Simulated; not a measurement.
# Optical response of a layer of MnSe (model structure), part 2 of 2

Wanted: the polarisability per area and the absorbance of a MnSe (model structure) sheet. The structure is a model built here, which may or may not match a known phase.

DFT, PBE, plane-wave PAW, default files, scalar-relativistic, independent-particle optical response without local fields.

So far: The starting structure; Relaxation.

In doubt: warnings of the run leave room for a lower electronic state, so energies may not be the lowest and differences between runs may mislead.

### Step 3. Ground state and bands

First the ground state: is it a metal or has it a gap?

This step: DFT, PBE, plane-wave PAW, default files, scalar-relativistic, ground state.

The cell differs from the one that the last finished run ended in (c 30.158 → 17.740 Å).

input.yaml

```yaml
crystal:
  lattice:
    - [4.3576825264, 0.0, 0.0]
    - [0.0, 4.3576825264, 0.0]
    - [0.0, 0.0, 17.74]
  atoms:
    - { symbol: Se, position: [0.0, 0.0, 0.4226826029] }
    - { symbol: Se, position: [0.5, 0.5, 0.5773173971] }
    - { symbol: Mn, position: [0.0, 0.5, 0.5], spin: 4.0 }
    - { symbol: Mn, position: [0.5, 0.0, 0.5], spin: 4.0 }
magnetization:
  spin_polarized: true
kpoints:
  mp_grid: { grid: [6, 6, 1] }
  band_path:
    path: [[0.5, 0.5, 0.0], [0.0, 0.0, 0.0], [0.0, 0.5, 0.0], [0.5, 0.5, 0.0]]
    npoints: 20
scf:
  occupations: { method: fermi_dirac, width: 0.05 }
  n_extra_bands: 12
hamiltonian:
  xc: pbe
  pseudopotentials: { kind: paw }
output:
  forces: true
  stress: true
  populations: true
  write_bands: true
  write_density: true
  write_potential: true
  elf: true
  volumetric_format: npy
```

Run with:

```
$ dft run input.yaml --threads 4 --pin off --max-ram 8192MiB --backend cpu --events-out ev --progress --plain --runs-dir out
```

Numbers of over 12 decimals in the logs are rounded to 6 here.

Output:

```text
[...]
Crystal: 4 atoms, lattice volume = 336.872 Å³
Basis set: ecut = 420 eV, 6619 PW (Γ), exchange–correlation on 60×60×240 points (8 copies of the dense FFT grid, shifted against one another)
Bands: 43, of which v1, the nominal top of the filled ones, is band 31 counted from 1 (30 counted from 0)
Symmetry: 16 space group operations
[...]
k-points: 10 of 36
[...]
Starting moments: Σ|m| = 8 μB on 2 of 4 sites
[...]
SCF iter  10: F=-18736.687652 eV  HF=-18736.687652 eV  |F-HF|=1.50e-9  |Δ(HF+E_count)|=   2.91e-8  Δρ=7.10e-7 (↑4.33e-7 ↓7.10e-7)  dr2=3.54e-9  dr2_m=7.21e-10  M=9.415 μB ∫|m|=9.426 μB  ethr=1.28e-11  ⟨swp⟩=15.3  Hψ=6461  notcnv=0
SCF 1 converged in 10 iterations: F = -18736.687652 eV  dr2 = 3.54e-9
[...]
WARN: The output density's exchange-correlation potential varies sharply where the density is thin. Do not read a vacuum level from v_tot or v_xc, or from such a field of the output density. On a cell that repeats whose density bears no net charge and no dipole along the vacuum's axis use v_es (v_loc + v_h of the components); under efield.dipole_correction with no amplitude use v_es + v_field, which holds any externa [...]
NSCF: frozen V_eff on 61 k-points
SCF converged after 10 iterations
Magnetization: 9.4152 μB (35.7076 up, 26.2924 down)
Absolute magnetization: 9.4181 μB (∫|ρ↑−ρ↓|, with the PAW one-centre terms)
[...]
Per-site moments (μB) at R_I (Å): [(0.095489, 1.062030), (0.095489, 1.062030), (4.104814, 1.062030), (4.104814, 1.062030)]
Free energy (F): -18736.687652 eV
[...]
Internal energy: -18736.664668 eV  (E = F + TS)
E sigma→0 (E₀):  -18736.676160 eV
Entropy (-TS):   -0.022984 eV (-5.746 meV/atom)
Fermi energy:    -1.194454 eV
[...]
--- Forces (eV/Å), atoms counted from 1 ---
  atom   1  Se     0.00000000     0.00000000     0.00313679
  atom   2  Se     0.00000000     0.00000000    -0.00313679
  atom   3  Mn     0.00000000     0.00000000    -0.00000000
  atom   4  Mn     0.00000000     0.00000000     0.00000000
  max |Σ_I F_I| component: 4.16e-17 eV/Å
--- Stress (GPa, compression-positive) ---
        0.015575       0.000000       0.000000
        0.000000       0.015575       0.000000
        0.000000       0.000000      -0.004210
  P = ⅓ Tr σ = 0.0090 GPa (0.090 kbar)
--- Band table (eV; the first three rows and the last of 20) ---
  k-point 0 ↑: bands = [... 27 lower, -3.8755, -3.4448, -3.3302, -3.0422, -3.0422, -2.9611, -1.1045, -1.0206, ... 8 higher]
  k-point 1 ↑: bands = [... 27 lower, -3.9075, -3.5529, -3.4666, -3.3974, -3.3850, -2.5494, -1.3734, -1.1757, ... 8 higher]
  k-point 2 ↑: bands = [... 27 lower, -4.0179, -3.8435, -3.8342, -3.7394, -3.5943, -2.0520, -1.6916, -1.4109, ... 8 higher]
  k-point 9 ↓: bands = [... 27 lower, -0.9526, -0.7479, -0.7479, 0.2132, 0.2132, 0.2249, 0.2249, 1.0570, ... 8 higher]
--- Löwdin populations: 4 sites ---
  site symbol       q [e]    m [muB]
     0     Se     16.7505     0.2422
     1     Se     16.7505     0.2422
     2     Mn     14.0640     4.4077
     3     Mn     14.0640     4.4077
  spilling = 0.005982 (of n_electrons = 62.000000)
```

It took 9.7 s on 4 threads of Intel Xeon 6975P-C (Granite Rapids), shared host; peak memory 1.2 GiB; 36 s of CPU time.

Numbers from this step:

```
free energy            : -18736.6877 eV
Fermi energy           : -1.194 eV
magnetization          : 9.415 μB
absolute magnetization : 9.418 μB
site moments           : 0.09549, 0.09549, 4.105, 4.105 μB
electrons              : 62
symmetry operations    : 16
gap on the path        : 0 eV
```

There are states at the Fermi level within the smearing, so the occupations stay smeared and the carriers get a Drude term.

Both spins together. The electronic bands at the labelled points (eV, zero at the Fermi level; # counts the bands kept):

```csv
point,#19,#20,#21,#22,#23,#24,#25,#26
M,-1.73,-1.73,-1.56,-1.56,0.24,0.24,0.45,0.45
halfway,-1.50,-0.71,-0.61,-0.41,0.01,0.71,0.96,1.06
Γ,-1.77,-0.33,0.09,0.17,0.17,1.21,1.23,1.72
halfway,-1.11,-0.38,-0.08,-0.07,0.05,0.95,1.21,1.31
X,-0.47,-0.47,-0.40,-0.40,0.62,0.62,0.81,0.81
halfway,-1.23,-1.23,-0.92,-0.92,0.30,0.30,0.81,0.81
M,-1.73,-1.73,-1.56,-1.56,0.24,0.24,0.45,0.45
```

Spin density in the ca plane at fractional y = 0.000, with atoms of Se and Mn within 0.2 Å of it.

Ten even steps from '0' (0.0 e/Å³) to '9' (6.2 e/Å³), each cell a mean:
```
00000000000000000000000000000000000000000000
00000000000000000000000000000000000000000000
00000000000000000000000000000000000000000000
00000000000000000000012100000000000000000000
00000000000000000000169300000000000000000000
00000000000000000000046200000000000000000000
00000000000000000000000000000000000000000000
00000000000000000000000000000000000000000000
00000000000000000000000000000000000000000000
00000000000000000000000000000000000000000000
```
Atoms in or near the plane, at fractional coordinates: Se at (0.42, 0.00), Mn at (0.50, 0.50).

ELF in the ca plane at fractional y = 0.000, with atoms of Se and Mn within 0.2 Å of it. It is the smooth field of the valence electrons, not physical close to the nuclei.

Values, 6 rows by 16 columns, each cell a mean:
```
0.00 0.00 0.00 0.01 0.13 0.68 0.68 0.64 0.25 0.02 0.00 0.00 0.00 0.00 0.00 0.00
0.00 0.00 0.00 0.00 0.05 0.38 0.67 0.40 0.19 0.07 0.01 0.00 0.00 0.00 0.00 0.00
0.00 0.00 0.00 0.00 0.00 0.04 0.16 0.41 0.54 0.09 0.01 0.00 0.00 0.00 0.00 0.00
0.00 0.00 0.00 0.00 0.01 0.09 0.27 0.35 0.44 0.09 0.01 0.00 0.00 0.00 0.00 0.00
0.00 0.00 0.00 0.00 0.07 0.49 0.75 0.52 0.17 0.05 0.01 0.00 0.00 0.00 0.00 0.00
0.00 0.00 0.00 0.01 0.15 0.71 0.60 0.60 0.27 0.02 0.00 0.00 0.00 0.00 0.00 0.00
```
Atoms in or near the plane, at fractional coordinates: Se at (0.42, 0.00), Mn at (0.50, 0.50).

### Step 4. Spectrum

With the density converged, the vertical transitions are summed over the zone.

This step: DFT, PBE, plane-wave PAW, default files, scalar-relativistic, independent-particle optical response without local fields.

input.yaml, the sections that differ from step 3:

```yaml
kpoints:
  mp_grid: { grid: [8, 8, 1] }
scf:
  occupations: { method: fermi_dirac, width: 0.05 }
output:
  optics:
    e_range: [0, 15]
    de: 0.05
    sigma: 0.1
    drude_damping: 0.1
    nscf_kmesh: { grid: [14, 14, 1] }
    bands: { spectra_wanted_up_to: 15 }
# crystal, magnetization, hamiltonian: as in step 3
```

Output:

```text
[...]
Crystal: 4 atoms, lattice volume = 336.872 Å³
Basis set: ecut = 420 eV, 6619 PW (Γ)
Bands: 42, of which v1, the nominal top of the filled ones, is band 31 counted from 1 (30 counted from 0)
Symmetry: 16 space group operations
[...]
k-points: 15 of 64
[...]
Starting moments: Σ|m| = 8 μB on 2 of 4 sites
[...]
SCF iter  13: F=-18736.683731 eV  HF=-18736.683731 eV  |F-HF|=8.37e-11  |Δ(HF+E_count)|=    0.00e0  Δρ=2.42e-8 (↑2.42e-8 ↓1.15e-8)  dr2=1.36e-12  dr2_m=7.19e-13  M=9.379 μB ∫|m|=9.391 μB  ethr=1.00e-12  ⟨swp⟩=10.0  Hψ=4799  notcnv=0
SCF 1 converged in 13 iterations: F = -18736.683731 eV  dr2 = 1.36e-12
[...]
WARN: output.optics: on 13 of the rows wanted, those up to 15.000 eV, the energy-loss function is not bounded in the bands left out, and is left empty along some axis. In full: what the bands over the 106 summed would add to eps1, eps2 and the energy-loss function is held between a lower and an upper bound (9 Lanczos steps). eps1, eps2 and their loss function (loss_summed_bands) are given on every row as the summed b [...]
SCF converged after 13 iterations
Magnetization: 9.3791 μB (35.6896 up, 26.3104 down)
Absolute magnetization: 9.3833 μB (∫|ρ↑−ρ↓|, with the PAW one-centre terms)
[...]
Per-site moments (μB) at R_I (Å): [(0.092332, 1.062030), (0.092332, 1.062030), (4.094339, 1.062030), (4.094339, 1.062030)]
Free energy (F): -18736.683731 eV
[...]
Internal energy: -18736.657386 eV  (E = F + TS)
E sigma→0 (E₀):  -18736.670558 eV
Entropy (-TS):   -0.026345 eV (-6.586 meV/atom)
Fermi energy:    -1.200336 eV
[...]
--- Band table (eV; the first three rows and the last of 30) ---
  k-point 0 ↑: bands = [... 27 lower, -3.8575, -3.4222, -3.3155, -3.0257, -3.0257, -2.9326, -1.0921, -1.0088, ... 7 higher]
  k-point 1 ↑: bands = [... 27 lower, -3.8746, -3.4837, -3.3529, -3.3000, -3.2721, -2.6464, -1.2410, -1.1300, ... 7 higher]
  k-point 2 ↑: bands = [... 27 lower, -3.9359, -3.6951, -3.6583, -3.5382, -3.4670, -2.2834, -1.5633, -1.2639, ... 7 higher]
  k-point 14 ↓: bands = [... 27 lower, -0.9423, -0.7396, -0.7396, 0.2261, 0.2261, 0.2367, 0.2367, 1.0645, ... 7 higher]
```

The job ended after 1.7 min (4 threads; peak memory 2.8 GiB).

This step gave:

```
magnetization                                       : 9.379 μB
absolute magnetization                              : 9.383 μB
site moments                                        : 0.09233, 0.09233, 4.094, 4.094 μB
strongest absorbance peak                           : 7.068 eV
peak absorbance                                     : 15.57 %
bands summed                                        : 106
spectra valid up to                                 : 20.86 eV
program's estimate of the k-sum error in Im epsilon : 0.05 %
electrons in the f-sum                              : 23.32
```

The absorbance of the free sheet, E ∥ x or y has structure finer than the step of the table below, so its rows give means over 0.5 eV, whole bins alone (the curve runs from 0.3 to 15 eV). Peaks (eV: height): 4.05: 8.53, 5.35: 11.9, 7.05: 15.5, 9.80: 7.50.

Table of absorbance of the free sheet, E ∥ x or y by photon energy; means over each step:

```csv
photon energy (eV),"absorbance of the free sheet, E ∥ x or y (%)"
1.0,0.182
1.5,0.170
2.0,0.553
2.5,2.10
3.0,3.71
3.5,5.89
4.0,7.44
4.5,7.11
5.0,7.84
5.5,10.6
6.0,7.64
6.5,8.98
7.0,13.2
7.5,11.5
8.0,10.0
8.5,8.97
9.0,6.96
9.5,5.88
10.0,6.38
10.5,5.80
11.0,3.73
11.5,3.18
12.0,3.01
12.5,2.60
13.0,2.92
13.5,3.21
14.0,3.46
14.5,3.45
```

The Im polarisability per area, E ∥ x or y has structure finer than the step of the table below, so its rows give means over 0.5 eV, whole bins alone (the curve runs from 0.3 to 15 eV). Peaks (eV: height): 2.30: 1.75, 3.70: 3.67, 4.05: 3.62, 5.35: 3.98, 7.05: 4.12.

Im polarisability per area, E ∥ x or y against photon energy; means over each step:

photon energy (eV), Im polarisability per area, E ∥ x or y (Å) and a bar:
```
      1.0       0.30 #
      1.5       0.18 
      2.0       0.41 ##
      2.5       1.35 ###########
      3.0       2.02 #################
      3.5       2.80 ########################
      4.0       3.16 ############################
      4.5       2.67 #######################
      5.0       2.68 #######################
      5.5       3.41 ##############################
      6.0       2.17 ##################
      6.5       2.39 ####################
      7.0       3.42 ##############################
      7.5       2.73 ########################
      8.0       2.20 ###################
      8.5       1.83 ###############
      9.0       1.31 ##########
      9.5       1.04 ########
     10.0       1.08 ########
     10.5       0.92 #######
     11.0       0.55 ###
     11.5       0.45 ##
     12.0       0.41 ##
     12.5       0.34 #
     13.0       0.36 ##
     13.5       0.39 ##
     14.0       0.40 ##
     14.5       0.39 ##
```

Table of Re polarisability per area, E ∥ x or y by photon energy:

photon energy (eV), Re polarisability per area, E ∥ x or y (Å) and a bar from the least value:
```
      0.5       -5.8 
      1.0        0.6 #####################
      1.5        1.9 #########################
      2.0        3.1 #############################
      2.5        2.9 ############################
      3.0        2.8 ############################
      3.5        3.4 ##############################
      4.0        2.1 ##########################
      4.5        1.5 ########################
      5.0        2.1 ##########################
      5.5        0.0 ###################
      6.0        0.4 ####################
      6.5        0.5 #####################
      7.0        0.7 #####################
      7.5       -1.2 ###############
      8.0       -1.1 ###############
      8.5       -1.3 ###############
      9.0       -1.2 ###############
      9.5       -1.0 ################
     10.0       -1.1 ###############
     10.5       -1.1 ###############
     11.0       -1.0 ################
     11.5       -0.9 ################
     12.0       -0.7 #################
     12.5       -0.6 #################
     13.0       -0.5 #################
     13.5       -0.5 #################
     14.0       -0.5 #################
     14.5       -0.4 #################
     15.0       -0.5 #################
```

### Step 5. Outcome

```json
{"gap on the path": "0 eV", "strongest absorbance peak": "7.07 eV", "peak absorbance": "15.6 %"}
```

What this shows: At this level (PBE, independent particles) the MnSe sheet is metallic or nearly so and absorbs 2.2 % of green light at normal incidence. In the base run the highest peak of the absorbance, the carriers’ rise at the lowest energies apart, is 15.6 % of normally incident light, at 7.07 eV (E ∥ x, up to 15 eV). The carriers' damping of 0.1 eV is typed, not computed; it shapes the response at the lowest energies. The magnetic state comes from one start and need not be the lowest. In the base run the cell is 17.7 Å high, and the in-plane polarisability is (ε − 1) times that height over 4π; a run in another cell uses its own height. The Fermi-Dirac width of 0.05 eV acts as an electron temperature of 580 K in the carriers' term.

[Logs are printed without paths, hosts, clocks, repeated set-up lines and the standing remarks that a program may print on its own settings, such as how far it seeks lower states.]

[Hosts, paths, dates, database ids (printed as entryN), source tags and the programs' standing remarks are cut or masked in the printed files.]
